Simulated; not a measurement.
# B_C in SiC (P6_3mc), charge +1, part 2 of 2

One charge state (+1) of a substitutional impurity in SiC (P6_3mc), run in a cell of 108 host atoms with 1 C taken out and 1 B put in.

Plane-wave PAW DFT, r2SCAN; relaxation and single points of a defect supercell at fixed charge in a uniform background.

So far: The structure; Relaxing the atoms, r2SCAN.

## Step 3: Levels and charges at this geometry

Level of this step: plane-wave PAW DFT, r2SCAN; single point of a charged defect supercell on the structure relaxed with r2SCAN; PAW set soft_1.

Defect states can disperse in a cell of this size, so the energy is taken again at a 2×2×2 shifted mesh, on the relaxed structure. This run also reports how far each state near the gap is spread, and the spin density at the nuclei.

The sampling is now a 2×2×2 shifted mesh.

Contents of qp1_M2.point/input.yaml:

```yaml
crystal:
  checkpoint: "../qp1_M2.relax.run"
  host: checkpoint
total_charge: 1
basis:
  ecutwfc: 500
  xc_grid: 2
hamiltonian:
  xc: r2scan
  pseudopotentials: { kind: paw, paw: { folder: soft_1 } }
kpoints:
  mp_grid: { grid: [2, 2, 2], shift: [0.5, 0.5, 0.5] }
magnetization:
  spin_polarized: true
  initial_magnetization: 2
  spin_locking: { lock_magnetization: hard }
scf:
  occupations: { method: fermi_dirac, width: 0.01 }
  max_iter: 80
output:
  forces: true
  eigenvalues: true
  charged_corrections:
    epsilon: [7.09, 7.09, 7.35]
    static_epsilon: [10.43, 10.43, 10.95]
    defect_position: [0.555556, 0.444444, 0.541528]
  eigenstates: { localisation: true }
  populations: true
  efg: {}
checkpoint:
  read: "../qp1_M2.relax.run"
  write: "../qp1_M2.point.run"
  compress: false
  write_wavefunctions: false
  write_every: 100000
```

The run is started by

```sh
$ dft run input.yaml --threads 4 --pin off --max-ram 15073MiB --backend cpu --events-out ev --progress --plain --runs-dir out
```

Numbers of over 12 decimals in the logs are rounded to 6 here.

What it wrote:

```text
[...]
crystal.checkpoint: the structure is that of <dir>, a `relax` run, at its step 6: its result, under r2scan at a charge of 1 e; 108 atoms read, 0 with a starting moment; crystal.structure_sha256 for this input is
[...]
Crystal: 108 atoms, lattice volume = 1116.095 Å³
Basis set: ecut = 500 eV, 28399 PW (Γ), exchange–correlation on 144×144×240 points (8 copies of the dense FFT grid, shifted against one another)
Bands: 324, of which v1, the nominal top of the filled ones, is band 215 counted from 1 (214 counted from 0)
Symmetry: 1 space group operations
[...]
k-points: 4 of 8 (time reversal used)
[...]
Stability of the state it starts from, as read at its close in the collinear treatment: not read, because the mixer in use, unlike msr1, does not test its closes by its own steps (another_mixer); its run was given moments
Starting moments: Σ|m| = 2 μB on 108 of 108 sites; this step starts from the density that it was given
[...]
SCF iter  18: F=-48043.610707 eV  HF=-48043.610707 eV  |F-HF|=4.04e-9  |Δ(HF+E_count)|=   9.71e-9  Δρ=6.13e-7 (↑5.17e-7 ↓6.13e-7)  dr2=1.16e-8  dr2_τ=2.72e-11  dr2_m=3.30e-10  M=2.000 μB ∫|m|=2.206 μB  ethr=6.77e-12  ⟨swp⟩=4.2  Hψ=7402  notcnv=0
SCF 1 converged in 18 iterations: F = -48043.610707 eV  dr2 = 1.16e-8
[...]
this state was not tested for a lower state beside it, because the mixer in use, unlike msr1, does not test its closes by its own steps (another_mixer; see scf.mixing.algorithm and scf.lower_state_search)
SCF converged after 18 iterations
Magnetization: 2.0000 μB (216.0000 up, 214.0000 down)
Absolute magnetization: 2.2111 μB (∫|ρ↑−ρ↓|, with the PAW one-centre terms)
[...]
Per-site moments (μB) at R_I (Å): [(4.947900740814861e-6, 0.775339), (0.00102687, 0.775191), (-0.000553867, 0.775142), [... 105 left out ...]
Free energy (F): -48043.610707 eV
[...]
Internal energy: -48043.608963 eV  (E = F + TS)
E sigma→0 (E₀):  -48043.609835 eV
Entropy (-TS):   -0.001744 eV (-0.016 meV/atom)
Fermi energy:    9.474744 (↑ 10.720157, ↓ 9.474736) eV
[...]
--- Forces (eV/Å), atoms counted from 1 ---
  atom   1  Si     0.06802383    -0.00315231     0.04756319
  atom   2  Si     0.02563540     0.04744488    -0.04845078
  [... 42 atoms left out ...]
  atom  45  C     -0.03213477    -0.04865660     0.17122660
  [... 1 atom left out ...]
  atom  47  C      0.05733661    -0.06941122    -0.03985543
  [... 3 atoms left out ...]
  atom  51  Si     0.12181239    -0.11284471    -0.51216064
  [... 1 atom left out ...]
  atom  53  Si    -0.19682347     0.47238307    -0.31469625
  [... 5 atoms left out ...]
  atom  59  B      0.30044845    -0.17236734     0.48067722
  [... 11 atoms left out ...]
  atom  71  C      0.08328557     0.01951443    -0.03142062
  [... 17 atoms left out ...]
  atom  89  Si    -0.19784874     0.11245291     0.15837193
  [... 3 atoms left out ...]
  atom  93  C      0.06070462     0.06979137     0.15094090
  [... 1 atom left out ...]
  atom  95  C      0.10213161    -0.01767801    -0.03081774
  [... 5 atoms left out ...]
  atom 101  Si    -0.46988636    -0.06203285    -0.35674420
  [... 7 atoms left out ...]
  max |Σ_I F_I| component: 4.74e-2 eV/Å
--- PAW observables at the nuclei: V_zz in 10²¹ V/m², potentials from the cell's mean, atoms counted from 1 ---
  [... 88 lines on atoms farther from the defect left out ...]
  atom  45  C  V_zz =    -0.280471   η = 0.6936   by run symmetry: allowed
            electrostatic potential = -418.410305 V   contact ρ = 865.652733 e/Å³   contact ρ_s (e/Å³): all electrons +0.060130, valence +0.111493
  [... 2 lines on atoms farther from the defect left out ...]
  atom  47  C  V_zz =    +0.292926   η = 0.9549   by run symmetry: allowed
[...]
atom  51  Si V_zz =    +0.436196   η = 0.6508   by run symmetry: allowed
[...]
atom  53  Si V_zz =    -1.695587   η = 0.5575   by run symmetry: allowed
[...]
atom  59  B  V_zz =    -0.689458   η = 0.7666   by run symmetry: allowed
[...]
atom  71  C  V_zz =    -0.278111   η = 0.8094   by run symmetry: allowed
[...]
atom  89  Si V_zz =    +0.940732   η = 0.4463   by run symmetry: allowed
[...]
atom  93  C  V_zz =    +0.220105   η = 0.6805   by run symmetry: allowed
[...]
atom  95  C  V_zz =    +0.312899   η = 0.7306   by run symmetry: allowed
[...]
atom 101  Si V_zz =    -1.207254   η = 0.6647   by run symmetry: allowed
[...]
F Makov-Payne    = n/a  (the rows are of the electrons' constant alone; dft place-levels tells what screens the charge)
[...]
--- Band table (eV; the first three rows and the last of 8) ---
[...]
[... further k-points left out ...]
--- Löwdin populations: 108 sites ---
  site symbol       q [e]    m [muB]
     0     Si      2.9246    -0.0009
     1     Si      2.9259    -0.0022
  [... 42 atoms left out ...]
    44      C      4.9397     0.0690
  [... 1 atom left out ...]
    46      C      4.9410     0.0825
  [... 3 atoms left out ...]
    50     Si      3.0177     0.0221
  [... 1 atom left out ...]
    52     Si      3.0243     0.0024
  [... 5 atoms left out ...]
    58      B      3.8487     0.5865
  [... 11 atoms left out ...]
    70      C      4.9388     0.0860
  [... 17 atoms left out ...]
    88     Si      3.0051     0.0502
  [... 3 atoms left out ...]
    92      C      4.9455     0.0563
  [... 1 atom left out ...]
    94      C      4.9417     0.0795
  [... 5 atoms left out ...]
   100     Si      3.0192     0.0138
  [... 7 atoms left out ...]
  spilling = 0.010066 (of n_electrons = 430.000000)
```

Elapsed: 11 min, on 4 threads of Intel Xeon Platinum 8259CL at 2.50GHz (Skylake/Cascade Lake), shared host; peak memory 9.2 GiB; 39 min of CPU time.

Under r2SCAN at a 2×2×2 shifted mesh the largest force component on this structure is 0.51 eV/Å, so it isn't at rest in these settings.

States next to the filling edge at the first k-point, on the run's own zero (eigenstates.tsv). The participation number counts the atoms that a state is spread over, of 108; bands count from 0.

| spin | band | energy (eV) | occupation | participation | largest share on | share |
| --- | --- | --- | --- | --- | --- | --- |
| down | 208 | 8.639 | 1.00 | 62.1 | C58 | 0.04 |
| down | 209 | 8.742 | 1.00 | 68.0 | C106 | 0.03 |
| down | 210 | 8.804 | 1.00 | 62.2 | B59 | 0.06 |
| down | 211 | 8.906 | 1.00 | 64.7 | C43 | 0.04 |
| down | 212 | 8.988 | 1.00 | 67.4 | B59 | 0.05 |
| down | 213 | 9.079 | 1.00 | 64.6 | B59 | 0.07 |
| down | 214 | 9.509 | 0.03 | 14.7 | B59 | 0.21 |
| down | 215 | 9.591 | 0.00 | 12.7 | B59 | 0.22 |
| down | 216 | 12.275 | 0.00 | 100.5 | Si40 | 0.02 |
| down | 217 | 12.283 | 0.00 | 100.8 | Si99 | 0.02 |
| down | 218 | 12.558 | 0.00 | 97.4 | Si27 | 0.02 |
| up | 210 | 8.693 | 1.00 | 64.1 | B59 | 0.06 |
| up | 211 | 8.835 | 1.00 | 66.7 | B59 | 0.03 |
| up | 212 | 8.917 | 1.00 | 73.4 | C79 | 0.03 |
| up | 213 | 8.999 | 1.00 | 69.4 | B59 | 0.04 |
| up | 214 | 9.127 | 1.00 | 27.4 | B59 | 0.14 |
| up | 215 | 9.228 | 1.00 | 46.1 | B59 | 0.09 |
| up | 216 | 12.255 | 0.00 | 101.1 | Si75 | 0.02 |
| up | 217 | 12.264 | 0.00 | 100.4 | Si99 | 0.02 |
| up | 218 | 12.538 | 0.00 | 97.6 | Si99 | 0.02 |
| up | 219 | 12.546 | 0.00 | 96.2 | Si52 | 0.02 |
| up | 220 | 12.818 | 0.00 | 105.5 | Si75 | 0.01 |

Löwdin populations of the atoms near the centre, and their excess over far atoms of the same element, which can also hold differences between inequivalent host sites (the log counts sites from 0):

| atom | distance from the centre (Å) | electrons | excess |
| --- | --- | --- | --- |
| B59 | 0.05 | 3.849 | - |
| Si101 | 1.97 | 3.019 | 0.084 |
| Si89 | 1.97 | 3.005 | 0.070 |
| Si53 | 1.98 | 3.024 | 0.089 |
| Si51 | 1.99 | 3.018 | 0.083 |
| C95 | 3.08 | 4.942 | -0.028 |
| C47 | 3.08 | 4.941 | -0.029 |
| C45 | 3.09 | 4.940 | -0.030 |

The largest moments in the atoms' spheres: B59 0.29, C71 0.06, C23 0.05, C47 0.05, C92 0.05, C57 0.05 μB.

Isotropic hyperfine couplings from the contact spin densities (Fermi contact term with core polarisation, no dipolar part), the largest:

| atom | isotope | distance from the centre (Å) | contact spin density (e/Å³) | A (MHz) |
| --- | --- | --- | --- | --- |
| B59 | 11B | 0.05 | 0.176 | 18.7 |
| Si53 | 29Si | 1.98 | -0.216 | 14.2 |
| Si101 | 29Si | 1.97 | -0.160 | 10.5 |
| Si51 | 29Si | 1.99 | -0.136 | 9.0 |
| C71 | 13C | 3.10 | 0.0946 | 7.9 |
| C23 | 13C | 3.10 | 0.0911 | 7.6 |
| C47 | 13C | 3.08 | 0.0902 | 7.5 |
| C95 | 13C | 3.08 | 0.0855 | 7.1 |
| Si5 | 29Si | 4.74 | -0.100 | 6.6 |
| C57 | 13C | 3.10 | 0.0780 | 6.5 |

From the caveats of place-levels on the r2SCAN run of this state at a 2×2×2 shifted mesh, each cut to its opening words:

- charge +1 (2 μB): it parts from the run at its places by a charge that spreads by about 1.9 Å along one vector (1.4 Å or more is wide), by its potential at epsilon [7.09, 7.09, [...]
- charge +1 (2 μB): a band-filling correction moves a carrier to the host's band edge, which changes its energy by -0.006 eV
- charge +1 (2 μB): the host's ions (past the first shell or, of a walk that freed a part, those that it held) aren't shown at rest: they stand up to 0.037 Å off their sites, 0.99 [...]
- charge +1 (2 μB): flagged: stability check not made

## Step 4: What came out

| Item | Value |
| --- | --- |
| charge | +1 |
| total moment | 2.00 μB, locked in the input |
| energy gained in the first finished relaxation of this state as set up | 3.43 eV, from the randomly displaced start |
| largest displacement from the ideal sites | 0.10 Å |
| neighbours of B59 | Si 1.94, Si 1.95, Si 2.00, Si 2.00, C 3.06, C 3.07, C 3.09, C 3.09, C 3.09, C 3.11, C 3.11, C 3.11, C 3.11, C 3.12 Å |
| move of B59 off its site | 0.04 Å |
| states at the filling edge | filled in part |
| largest moment in an atom's sphere | 0.29 μB on B59 |

**Reading.** At charge +1 the cell relaxes by 3.43 eV from its start (a figure that depends in part on that start) in its first finished relaxation; after the last one (r2SCAN) atoms stand up to 0.10 Å from the ideal sites. place-levels (r2SCAN) holds charge +1 at 2 μB (lowest) and 0 μB (0.08 eV over the lowest), and puts (+1/0) at -0.09 eV (with band filling) above the valence top, with a gap of 2.37 eV. The energy fell by 3.432 eV from the randomly displaced start; against the sites as typed, Si51 ends farthest off, by 0.10 Å, once the mean shift is taken out. Against a neutral run at the same places, place-levels reads the difference in charge as wide (1.87 Å where it is widest against the cell, wide from 1.39 Å); the carrier so read can be that of either run. Under r2SCAN at a 2×2×2 shifted mesh, some levels at the filling edge are filled in part, under a smearing of 0.01 eV. Under r2SCAN at a 2×2×2 shifted mesh, the place-levels run that reads this state adds a band-filling term of -0.01 eV, which it does where it finds carriers beyond a band edge of the host. Under r2SCAN the spin or a carrier reads as spread out; as far as it is, those hyperfine couplings shrink as the cell grows and aren't those of a centre alone. What this leaves open: r2SCAN makes the gap too small and tends to spread out bound carriers; force components of up to 0.51 eV/Å remain in a run at the final settings.

[Logs are printed without paths, hosts, clocks, repeated set-up lines and the standing remarks that a program may print on its own settings, such as how far it seeks lower states.]

[Hosts, paths, dates, database ids (printed as entryN), source tags and the programs' standing remarks are cut or masked in the printed files.]

[A defect's name tells the site on which it was built; relaxed atoms can leave that site.]

[For some hosts the program warned that the k-mesh of the response run may be too coarse for force constants and the static dielectric constant; such warnings are not shown here.]
